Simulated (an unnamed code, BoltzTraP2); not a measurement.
# Carriers in Sr2HN, part 3 of 5

Aim: where do the bands of Sr2HN have their extrema, how heavy are electrons and holes, and what Seebeck coefficient follows?

unnamed code; DFT PBEsol, scalar-relativistic, plane waves, PAW.

So far, gap on the ground-state mesh (eV): step 2 (a first look on a coarse mesh) 1.75; step 3 (relaxing cell and atoms, k-mesh 9×9×9, smearing width 0.02 eV) 1.85. The relaxed cell has a = 3.766, c = 18.730 Å (conventional setting).

**6. Search between mesh points**

An extremum need not lie on a mesh point. Small steps around each candidate give slope and curvature, and a Newton step moves towards the true extremum.

Contents of input.yaml:

```yaml
crystal:
  lattice:
    - [1.8830673143, 1.0871894208, 6.2433252622]
    - [-1.8830673143, 1.0871894208, 6.2433252622]
    - [0.0, -2.1743788416, 6.2433252622]
  atoms:
    - { symbol: Sr, position: [0.7609611594, 0.7609611594, 0.7609611594] }
    - { symbol: Sr, position: [0.2390388406, 0.2390388406, 0.2390388406] }
    - { symbol: H, position: [1.0, 0.0, 0.0] }
    - { symbol: "N", position: [0.5, 0.5, 0.5] }
kpoints:
  mp_grid: { grid: [9, 9, 9] }
hamiltonian:
  xc: pbesol
scf:
  occupations: { method: gaussian, width: 0.01 }
  n_extra_bands: 10
output:
  eigenvalues: true
  eigenstates:
    kpoints:
      - [0.277777778, -0.5, -0.277777778]
      - [0.294056626, -0.516278848, -0.277777778]
      - [0.287176375, -0.490601403, -0.296574972]
      - [0.331750432, -0.446027345, -0.223805123]
      - [0.295934473, -0.504865072, -0.291069401]
      - [0.28264285, -0.518156695, -0.264486154]
      - [0.327453091, -0.473346454, -0.239613348]
      - [0.251124231, -0.549675314, -0.315942208]
      - [0.32258802, -0.455189758, -0.252904971]
      - [0.24625916, -0.531518618, -0.329233831]
      - [0.26149893, -0.483721152, -0.277777778]
      - [0.268379181, -0.509398597, -0.258980583]
      - [0.223805123, -0.553972655, -0.331750432]
      - [0.259621082, -0.495134928, -0.264486154]
      - [0.272912706, -0.481843305, -0.291069401]
      - [0.228102464, -0.526653546, -0.315942208]
      - [0.304431324, -0.450324686, -0.239613348]
      - [0.232967536, -0.544810242, -0.302650584]
      - [0.309296396, -0.468481382, -0.226321724]
checkpoint:
  read: start.run
  write: ck
  compress: false
  write_wavefunctions: false
  write_every: 100000
```

On the command line:

```console
$ dft run input.yaml --threads 2 --pin off --max-ram 5120MiB --backend cpu --events-out ev --progress --plain --runs-dir out
```

Numbers of over 12 decimals in the logs are rounded to 6 here.

Log:

```text
[...]
Crystal: 4 atoms, lattice volume = 76.690 Å³
Basis set: ecut = 420 eV, 1497 PW (Γ), FFT grids on a1−a3, a2−a3, a3
Bands: 23, of which v1, the nominal top of the filled ones, is band 13 counted from 1 (12 counted from 0)
Symmetry: 12 space group operations
[...]
k-points: 85 of 729
[...]
SCF iter   6: F=-7381.292610 eV  HF=-7381.292610 eV  |F-HF|=2.64e-11  |Δ(HF+E_count)|=  8.19e-12  Δρ=2.38e-7  dr2=4.64e-11  ethr=1.00e-12  ⟨swp⟩=1.0  Hψ=4250  notcnv=0
SCF 1 converged in 6 iterations: F = -7381.292610 eV  dr2 = 4.64e-11
[...]
SCF converged after 6 iterations
Free energy (F): -7381.292610 eV
[...]
Internal energy: -7381.292610 eV  (E = F + TS)
E sigma→0 (E₀):  -7381.292610 eV
Fermi energy:    8.026178 eV
[...]
--- Band table (eV; the first three rows and the last of 85) ---
  k-point 0: bands = [... 9 lower, 3.5963, 5.4897, 6.8547, 6.8547, 11.5108, 11.7820, 11.8394, 11.8394, ... 6 higher]
  k-point 1: bands = [... 9 lower, 3.6161, 5.6880, 6.8834, 6.8945, 10.9438, 11.5178, 11.9411, 11.9578, ... 6 higher]
  k-point 2: bands = [... 9 lower, 3.7891, 6.0966, 6.8335, 6.9781, 10.2888, 10.4940, 11.7989, 12.2042, ... 6 higher]
  k-point 84: bands = [... 9 lower, 3.4716, 6.4533, 6.7004, 6.9186, 9.6765, 10.7533, 11.9990, 12.2654, ... 6 higher]
```

Wall time 3.7 s (2 threads of Arm Neoverse V2, shared host); peak memory 0.38 GiB; 7.1 s of CPU time.

**7. Search between mesh points**

input.yaml, the sections that differ from step 6:

```yaml
output:
  eigenvalues: true
  eigenstates:
    kpoints:
      - [0.274782461, -0.5, -0.274782461]
      - [0.280208743, -0.505426283, -0.274782461]
      - [0.277915327, -0.496867134, -0.281048192]
      - [0.292773346, -0.482009115, -0.256791576]
      - [0.280834693, -0.501621691, -0.279213002]
      - [0.276404152, -0.506052232, -0.27035192]
      - [0.291340899, -0.491115485, -0.262060984]
      - [0.265897945, -0.516558438, -0.287503938]
      - [0.289719208, -0.485063253, -0.266491525]
      - [0.264276255, -0.510506206, -0.291934479]
      - [0.269356178, -0.494573717, -0.274782461]
      - [0.271649595, -0.503132866, -0.268516729]
      - [0.256791576, -0.517990885, -0.292773346]
      - [0.268730229, -0.498378309, -0.27035192]
      - [0.27316077, -0.493947768, -0.279213002]
      - [0.258224023, -0.508884515, -0.287503938]
      - [0.283666976, -0.483441562, -0.262060984]
      - [0.259845714, -0.514936747, -0.283073396]
      - [0.285288667, -0.489493794, -0.257630443]
# crystal, kpoints, hamiltonian, scf, checkpoint: as in step 6
```

Log:

```text
[...]
Crystal: 4 atoms, lattice volume = 76.690 Å³
Basis set: ecut = 420 eV, 1497 PW (Γ), FFT grids on a1−a3, a2−a3, a3
Bands: 23, of which v1, the nominal top of the filled ones, is band 13 counted from 1 (12 counted from 0)
Symmetry: 12 space group operations
[...]
k-points: 85 of 729
[...]
--- Band table (eV; the first three rows and the last of 85) ---
  k-point 0: bands = [... 9 lower, 3.5963, 5.4897, 6.8547, 6.8547, 11.5108, 11.7820, 11.8394, 11.8394, ... 6 higher]
  k-point 1: bands = [... 9 lower, 3.6161, 5.6880, 6.8834, 6.8945, 10.9438, 11.5178, 11.9411, 11.9578, ... 6 higher]
  k-point 2: bands = [... 9 lower, 3.7891, 6.0966, 6.8335, 6.9781, 10.2888, 10.4940, 11.7989, 12.2042, ... 6 higher]
  k-point 84: bands = [... 9 lower, 3.4716, 6.4533, 6.7004, 6.9186, 9.6765, 10.7533, 11.9990, 12.2654, ... 6 higher]
[key lines of the parts left out:]
SCF converged after 6 iterations
Free energy (F): -7381.292610 eV
Fermi energy:    8.026178 eV
```

It took 3.7 s on 2 threads; peak memory 0.38 GiB; 7.1 s of CPU time.

**8. Effective masses**

Central differences along 13 directions give the curvature at each extremum. Two step lengths are used, which the caption names.

input.yaml, the sections that differ from step 7:

```yaml
output:
  eigenvalues: true
  eigenstates:
    kpoints:
      - [0.0, 0.0, -0.5]
      - [0.002397596, -0.002397596, -0.5]
      - [0.001384253, 0.001384253, -0.502768505]
      - [0.007949249, 0.007949249, -0.492050751]
      - [0.002674171, -0.000716542, -0.501957629]
      - [0.000716542, -0.002674171, -0.498042371]
      - [0.007316324, 0.003925611, -0.494379032]
      - [-0.003925611, -0.007316324, -0.505620968]
      [... 204 more points cut here ...]
# crystal, kpoints, hamiltonian, scf, checkpoint: as in step 7
```

Log:

```text
[...]
Crystal: 4 atoms, lattice volume = 76.690 Å³
Basis set: ecut = 420 eV, 1497 PW (Γ), FFT grids on a1−a3, a2−a3, a3
Bands: 23, of which v1, the nominal top of the filled ones, is band 13 counted from 1 (12 counted from 0)
Symmetry: 12 space group operations
[...]
k-points: 85 of 729
[...]
SCF iter   6: F=-7381.292610 eV  HF=-7381.292610 eV  |F-HF|=2.64e-11  |Δ(HF+E_count)|=  8.19e-12  Δρ=2.38e-7  dr2=4.64e-11  ethr=1.00e-12  ⟨swp⟩=1.0  Hψ=4250  notcnv=0
SCF 1 converged in 6 iterations: F = -7381.292610 eV  dr2 = 4.64e-11
[...]
SCF converged after 6 iterations
Free energy (F): -7381.292610 eV
[...]
Internal energy: -7381.292610 eV  (E = F + TS)
E sigma→0 (E₀):  -7381.292610 eV
Fermi energy:    8.026178 eV
[...]
--- Band table (eV; the first three rows and the last of 85) ---
  k-point 0: bands = [... 9 lower, 3.5963, 5.4897, 6.8547, 6.8547, 11.5108, 11.7820, 11.8394, 11.8394, ... 6 higher]
  k-point 1: bands = [... 9 lower, 3.6161, 5.6880, 6.8834, 6.8945, 10.9438, 11.5178, 11.9411, 11.9578, ... 6 higher]
  k-point 2: bands = [... 9 lower, 3.7891, 6.0966, 6.8335, 6.9781, 10.2888, 10.4940, 11.7989, 12.2042, ... 6 higher]
  k-point 84: bands = [... 9 lower, 3.4716, 6.4533, 6.7004, 6.9186, 9.6765, 10.7533, 11.9990, 12.2654, ... 6 higher]
```

Elapsed: 8.5 s, on 2 threads; peak memory 0.41 GiB.

This step gave:

* gap: 1.751 eV
* least direct gap at the extrema: 1.781 eV

Principal masses from central differences at 0.008 and 0.03 1/Å; none where several bands meet, where no mass tensor could be fitted or where the gap at the point is too small for a parabola. Band extrema:

```
      band            point      k1    k2       k3  valleys in the zone  degeneracy  E - E_VBM (eV)  direct gap there (eV)  m1 (m_e)  m2 (m_e)  m3 (m_e)  DOS mass of one valley (m_e)  conductivity mass (m_e)  non-parabolicity (1/eV)
conduction                L       0     0     -0.5                    3           1           1.751                  1.781     0.401     0.757         1                         0.673                    0.624                        -
conduction                T    -0.5  -0.5     -0.5                    1           1           2.175                  2.391     0.213     0.383     0.384                         0.315                    0.303                        -
   valence  (0.27,0.5,0.73)  0.2748  -0.5  -0.2748                    6           1               0                  2.381      3.36      3.74      4.53                          3.85                     3.82                        -
   valence                L       0     0     -0.5                    3           1         -0.0302                  1.781      1.24      7.13      19.1                          5.53                        3                        -
```

Cartesian directions of the cell. Directional masses, by row:

```
      band            point  branch from the edge  offset from the edge (eV)  m along 100 (m_e)  m along 010 (m_e)  m along 001 (m_e)  m along 110 (m_e)  m along 101 (m_e)  m along 011 (m_e)  m along 111 (m_e)
conduction                L                     1                          0               1.01              0.423               0.69              0.595              0.817               0.44              0.541
conduction                T                     1                          0              0.384              0.383              0.213              0.383              0.274              0.274              0.303
   valence  (0.27,0.5,0.73)                     1                          0               3.67               3.45               4.55               3.37                  4               3.89                3.7
   valence                L                     1                          0               1.22               14.1               7.57               2.36               2.13                7.7                2.9
   valence                L                     2                     0.0652               16.9              0.893                  -               1.66                  -               1.88               2.63
```

The refined gap is 1.751 eV, 98 meV under the value on the ground-state mesh, which misses an extremum.

(Part 3 of 5 ends here.)

[Launcher and loader lines and one remark on files are left out of these logs.]

[Logs are printed without paths, hosts, clocks, repeated set-up lines and the standing remarks that a program may print on its own settings, such as how far it seeks lower states.]

[Hosts, paths, dates, database ids (printed as entryN), source tags and the programs' standing remarks are cut or masked in the printed files.]
